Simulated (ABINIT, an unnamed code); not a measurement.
# Quasiparticle gap of BN (Qingsongite) in ABINIT, part 3 of 3

Aim: the G0W0 gap of BN (Qingsongite) on LDA, step by step.

ABINIT 10.8.3.22 (patched build); LDA and many-body steps on it, plane waves. Known limits of the many-body steps: not at the basis limit; coarse k mesh.

So far. Step 3 (Bands along the symmetry lines): The gap is 4.420 eV, as in the run before at this level. Step 4 (Empty states on the mesh, 6×6×6 mesh, 85 bands): On this mesh the gap is 4.420 eV.

## (5) Screening, 6×6×6 mesh, 79 bands, screening to 217.7 eV

The RPA dielectric matrix is built and inverted for each q.

This step: RPA screening on LDA, plane waves, norm-conserving pseudopotentials.

Input file run.abi:

```
acell 3*1.0 Angstrom
rprim 
  -0.000000000000 1.807500000000 1.807500000000
  1.807500000000 0.000000000000 1.807500000000
  1.807500000000 1.807500000000 -0.000000000000
ntypat 2
znucl 5 7
natom 2
typat 1 2
xred 
  0.000000000000 0.000000000000 0.000000000000
  0.250000000000 0.250000000000 0.250000000000
pp_dirpath "pseudos"
pseudos "B.upf, N.upf"
ecut 36
ngkpt 6 6 6
nshiftk 1
shiftk 0 0 0
kptopt 1
chksymbreak 0
istwfk *1
occopt 1
irdwfk 1
optdriver 3
nband 79
ecuteps 8
inclvkb 2
awtr 1
symchi 1
indata_prefix "in"
outdata_prefix "out"
tmpdata_prefix "tmp"
```

Started as:

```sh
abinit run.abi > log
```

Numbers of over 12 decimals in the logs are rounded to 6 here.

What it wrote:

```text
.Version 10.8.3.22 of ABINIT. v10.8.2 released Aug 2026.

 Symmetries : space group F-4 3 m (#216); Bravais cF (face-center cubic)
[... echo of the input left out ...]
== DATASET  1 ==================================================================
-   mpi_nproc: 1, omp_nthreads: -1 (-1 if OMP is not activated)

--- !DatasetInfo
iteration_state: {dtset: 1, }
dimensions: {natom: 2, nkpt: 16, mband: 79, nsppol: 1, nspinor: 1, nspden: 1, mpw: 869, }
cutoff_energies: {ecut:  36.0, pawecutdg:  -1.0, }
electrons: {nelect:   8.00000000E+00, charge:   0.00000000E+00, occopt:   1.00000000E+00, tsmear:   1.00000000E-02, }

 SCREENING: Calculation of the susceptibility and dielectric matrices

 Based on a program developped by R.W. Godby, V. Olevano, G. Onida, and L. Reining.
 Incorporated in ABINIT by V. Olevano, G.-M. Rignanese, and M. Torrent.
.Using double precision arithmetic ; gwpc =  8

[... cell and pseudopotentials left out ...]
--------------------------------------------------------------------------------

 ==== K-mesh for the wavefunctions ====
 Number of points in the irreducible wedge :    16
[... list of points left out ...]
 Together with 24 symmetry operations and time-reversal symmetry
 yields   216 points in the full Brillouin Zone.

 ==== Q-mesh for the screening function ====
 Number of points in the irreducible wedge :    16
[... list of points left out ...]
 Together with 24 symmetry operations and time-reversal symmetry
 yields   216 points in the full Brillouin Zone.

 setmesh: FFT mesh size selected  =    20x   20x   20
          total number of points  =         8000

 vcoul_init : cutoff-mode = AUXILIARY_FUNCTION
 q-points for optical limit:   1
     1)      0.000010    0.000020    0.000030

- screening: taking advantage of time-reversal symmetry
- Maximum band index for partially occupied states nbvw = 4
- Remaining bands to be divided among processors   nbcw = 75
- Number of bands treated by each node ~75

 Number of electrons calculated from density =    8.0000; Expected =    8.0000
 average of density, n =  0.100376
 r_s =    1.3348
 omega_plasma =   30.5612 [eV]

 calculating chi0 at frequencies [eV] :
  1    0.000000E+00    0.000000E+00
  2    0.000000E+00    3.056116E+01

--------------------------------------------------------------------------------
  q-point number  1        q = ( 0.000000, 0.000000, 0.000000) [r.l.u.]
--------------------------------------------------------------------------------
[... chi0 elements left out ...]
 For q-point:  0.000010 0.000020 0.000030
  dielectric constant =   4.4479
  dielectric constant without local fields =   4.7911

  Average fulfillment of the sum rule on Im[epsilon] for q-point    1 :     91.59  [%]
[... wings left out ...]
  q-point number  2        q = ( 0.166667, 0.000000, 0.000000) [r.l.u.]
--------------------------------------------------------------------------------
[... chi0 elements left out ...]
  Average fulfillment of the sum rule on Im[epsilon] for q-point    2 :     98.17  [%]

 [... 14 further q-points ...]
```

This step gave:

| Quantity | Value |
| --- | --- |
| ε∞ with local fields, on this mesh, along the program's q direction | 4.448 |
| the same without local fields | 4.791 |
| plasma frequency | 30.56 eV |
| plane waves in the screening matrix | 65 |

Local fields lower ε∞ by 7 %. On a Γ-centred mesh this coarse the value itself is usually too large, while a short band sum pulls it down.

## (6) Self-energy, 6×6×6 mesh, 79 bands, screening to 217.7 eV

The self-energy is evaluated for the states that the input lists, and the levels follow from it, in one-shot runs by the linearised quasiparticle equation.

This step: G0W0 on LDA, plane waves, norm-conserving pseudopotentials.

Changes to run.abi since step 5:

```diff
@@ -23,8 +23,17 @@
 irdwfk 1
-optdriver 3
+optdriver 4
 nband 79
+gwcalctyp 0
+ecutsigx 36
+symsigma 1
+nkptgw 2
+kptgw 
+  0.0000000000 0.0000000000 0.0000000000
+  0.5000000000 0.5000000000 0.0000000000
+bdgw 
+  2 7
+  3 6
 ecuteps 8
-inclvkb 2
-awtr 1
-symchi 1
+irdscr 1
+ppmodel 1
 indata_prefix "in"
```

Started as:

```sh
abinit run.abi > log
```

What it wrote:

```text
.Version 10.8.3.22 of ABINIT. v10.8.2 released Aug 2026.

 Symmetries : space group F-4 3 m (#216); Bravais cF (face-center cubic)
[... echo of the input left out ...]
== DATASET  1 ==================================================================
-   mpi_nproc: 1, omp_nthreads: -1 (-1 if OMP is not activated)

--- !DatasetInfo
iteration_state: {dtset: 1, }
dimensions: {natom: 2, nkpt: 16, mband: 79, nsppol: 1, nspinor: 1, nspden: 1, mpw: 869, }
cutoff_energies: {ecut:  36.0, pawecutdg:  -1.0, }
electrons: {nelect:   8.00000000E+00, charge:   0.00000000E+00, occopt:   1.00000000E+00, tsmear:   1.00000000E-02, }

 SIGMA: Calculation of the GW corrections

 Based on a program developped by R.W. Godby, V. Olevano, G. Onida, and L. Reining.
 Incorporated in ABINIT by V. Olevano, G.-M. Rignanese, and M. Torrent.
.Using double precision arithmetic ; gwpc =  8

[... cell and pseudopotentials left out ...]
--------------------------------------------------------------------------------

 ==== K-mesh for the wavefunctions ====
 Number of points in the irreducible wedge :    16
[... list of points left out ...]
 Together with 24 symmetry operations and time-reversal symmetry
 yields   216 points in the full Brillouin Zone.

 ==== Q-mesh for screening function ====
 Number of points in the irreducible wedge :    16
[... list of points left out ...]
 Together with 24 symmetry operations and time-reversal symmetry
 yields   216 points in the full Brillouin Zone.

 vcoul_init : cutoff-mode = AUXILIARY_FUNCTION
 q-points for optical limit:   1
     1)      0.000010    0.000020    0.000030
 setmesh: FFT mesh size selected  =    25x   25x   25
          total number of points  =        15625

 Number of electrons calculated from density =    8.0000; Expected =    8.0000
 average of density, n =  0.100376
 r_s =    1.3348
 omega_plasma =   30.5612 [eV]

 === KS Band Gaps ===
  >>>> For spin  1
   Minimum direct gap =   8.7475 [eV], located at k-point      :   0.0000  0.0000  0.0000
   Fundamental gap    =   4.4200 [eV], Top of valence bands at :   0.0000  0.0000  0.0000
                                       Bottom of conduction at :   0.5000  0.5000  0.0000
 SIGMA fundamental parameters:
 PLASMON POLE MODEL  1
 number of plane-waves for SigmaX                  869
 number of plane-waves for SigmaC and W             65
 number of plane-waves for wavefunctions           869
 number of bands                                    79
 number of independent spin polarizations            1
 number of spinorial components                      1
 number of k-points in IBZ                          16
 number of q-points in IBZ                          16
 number of symmetry operations                      24
 number of k-points in BZ                          216
 number of q-points in BZ                          216
 number of frequencies for dSigma/dE                 9
 frequency step for dSigma/dE [eV]                0.25
 number of omega for Sigma on real axis              0
 max omega for Sigma on real axis  [eV]           0.00
 zcut for avoiding poles [eV]                     0.10

 EPSILON^-1 parameters (SCR file):
 dimension of the eps^-1 matrix on file             65
 dimension of the eps^-1 matrix used                65
 number of plane-waves for wavefunctions           869
 number of bands                                    79
 number of q-points in IBZ                          16
 number of frequencies                               2
 number of real frequencies                          1
 number of imag frequencies                          1

 matrix elements of self-energy operator (all in [eV])

 Perturbative Calculation

--- !SelfEnergy_ee
iteration_state: {dtset: 1, }
kpoint     : [   0.000,    0.000,    0.000, ]
spin       : 1
KS_gap     :    8.748
QP_gap     :   10.897
Delta_QP_KS:    2.150
data: !SigmaeeData |
     Band     E0 <VxcDFT>   SigX SigC(E0)      Z dSigC/dE  Sig(E)    E-E0       E
        2   8.006 -18.334 -22.055   2.568   0.827  -0.209 -19.287  -0.953   7.053
        3   8.006 -18.334 -22.055   2.568   0.827  -0.209 -19.287  -0.953   7.053
        4   8.006 -18.334 -22.055   2.568   0.827  -0.209 -19.287  -0.953   7.053
        5  16.753 -13.840  -7.141  -5.277   0.841  -0.189 -12.643   1.197  17.950
        6  16.753 -13.840  -7.141  -5.277   0.841  -0.189 -12.643   1.197  17.950
        7  16.753 -13.840  -7.141  -5.277   0.841  -0.189 -12.643   1.197  17.950

--- !SelfEnergy_ee
iteration_state: {dtset: 1, }
kpoint     : [   0.500,    0.500,    0.000, ]
spin       : 1
KS_gap     :    9.351
QP_gap     :   11.499
Delta_QP_KS:    2.148
data: !SigmaeeData |
     Band     E0 <VxcDFT>   SigX SigC(E0)      Z dSigC/dE  Sig(E)    E-E0       E
        3   3.075 -16.416 -21.623   3.560   0.816  -0.225 -17.760  -1.344   1.731
        4   3.075 -16.416 -21.623   3.560   0.816  -0.225 -17.760  -1.344   1.731
        5  12.426 -12.866  -7.423  -4.500   0.853  -0.172 -12.062   0.804  13.230
        6  17.261 -12.887  -6.730  -5.104   0.850  -0.176 -11.992   0.895  18.156

== END DATASET(S) ==============================================================
================================================================================

 -outvars: echo values of variables after computation  --------
           etotal      0.0000000000E+00
            nband          79
             nkpt          16
          spgroup         216
 [... the other variables as echoed above ...]

 Calculation completed.
```

This step gave:

| Item | Value |
| --- | --- |
| G0W0 gap on the points computed | 6.177 eV |
| starting gap on the mesh | 4.420 eV |
| k of the valence top | 0, 0, 0 |
| k of the conduction bottom | 0.5, 0.5, 0 |
| Z at the valence top | 0.827 |
| Z at the conduction bottom | 0.853 |
| least direct G0W0 gap on the computed points | 10.90 eV |

The gap on the mesh goes from 4.42 eV to 6.18 eV, a correction of +1.76 eV.

Limits: finite bands, cutoff and mesh; coarse k mesh. v1 is the top filled band, c1 the lowest empty one. Levels before and after the correction, in eV, zero at the valence-band top of each column:

|  | conduction bottom | valence top |
| --- | --- | --- |
| Kohn-Sham | 4.42 | 0.00 |
| G0W0 | 6.18 | 0.00 |

|  | level | energy (eV) |
| --- | --- | --- |
| Kohn-Sham | Γ v3-v1 | 0.000 |
| Kohn-Sham | Γ c1-c3 | 8.748 |
| Kohn-Sham | (0.5 0.5 0) v2-v1 | -4.931 |
| Kohn-Sham | (0.5 0.5 0) c1 | 4.420 |
| Kohn-Sham | (0.5 0.5 0) c2 | 9.255 |
| G0W0 | Γ v3-v1 | 0.000 |
| G0W0 | Γ c1-c3 | 10.897 |
| G0W0 | (0.5 0.5 0) v2-v1 | -5.322 |
| G0W0 | (0.5 0.5 0) c1 | 6.177 |
| G0W0 | (0.5 0.5 0) c2 | 11.103 |

## (8) What came out

| Quantity | Value |
| --- | --- |
| LDA gap | 4.42 eV, indirect |
| G0W0 gap on the mesh | 6.18 eV |
| GW settings | 6×6×6 mesh, 79 bands, screening to 217.7 eV, Godby-Needs plasmon pole |
| known limits | not at the basis limit; coarse k mesh |

**Reading.** G0W0 moves the gap on the mesh from 4.42 eV to 6.18 eV (+1.76 eV), with Z of 0.83 and 0.85 at the edges. Local fields lower the RPA ε∞ on this mesh from 4.79 to 4.45; a Γ-centred mesh this coarse tends to raise both, most where the direct gap is narrow, while a short band sum lowers them. Only 2 of the mesh's irreducible points were corrected, so a valley elsewhere could overtake. The dearest step here is «screening». Bands and cutoff are finite, so the gap is not at the basis limit. The miss can reach some tenths of an eV and take either sign; the mesh is an error of its own. In the G0W0 run levels were corrected at 2 k points alone, so a gap called «on the mesh» is the least over those, and an edge elsewhere would be missed. The 6×6×6 mesh is coarse for this cell, which bears on the long-range parts of exchange and screening.

[Paths, hosts, dates, memory and timing lines, banners, echoed tables and standing remarks are left out of the program output.]

[Logs are printed without paths, hosts, clocks, repeated set-up lines and the standing remarks that a program may print on its own settings, such as how far it seeks lower states.]

[Runs of the session that timed out or met a known fault of the program may be left out.]

[Hosts, paths, dates, database ids (printed as entryN), source tags and the programs' standing remarks are cut or masked in the printed files.]

[G0W0 gaps are taken among the corrected bands and points alone; a level outside them can change the order at an edge.]

[Where the unnamed code stands beside ABINIT at settings called matched, ABINIT's density can come from a denser mesh and the files from another edition; pairs whose starting gaps differed by over 0.03 eV were left out, so agreement reads better than it is.]
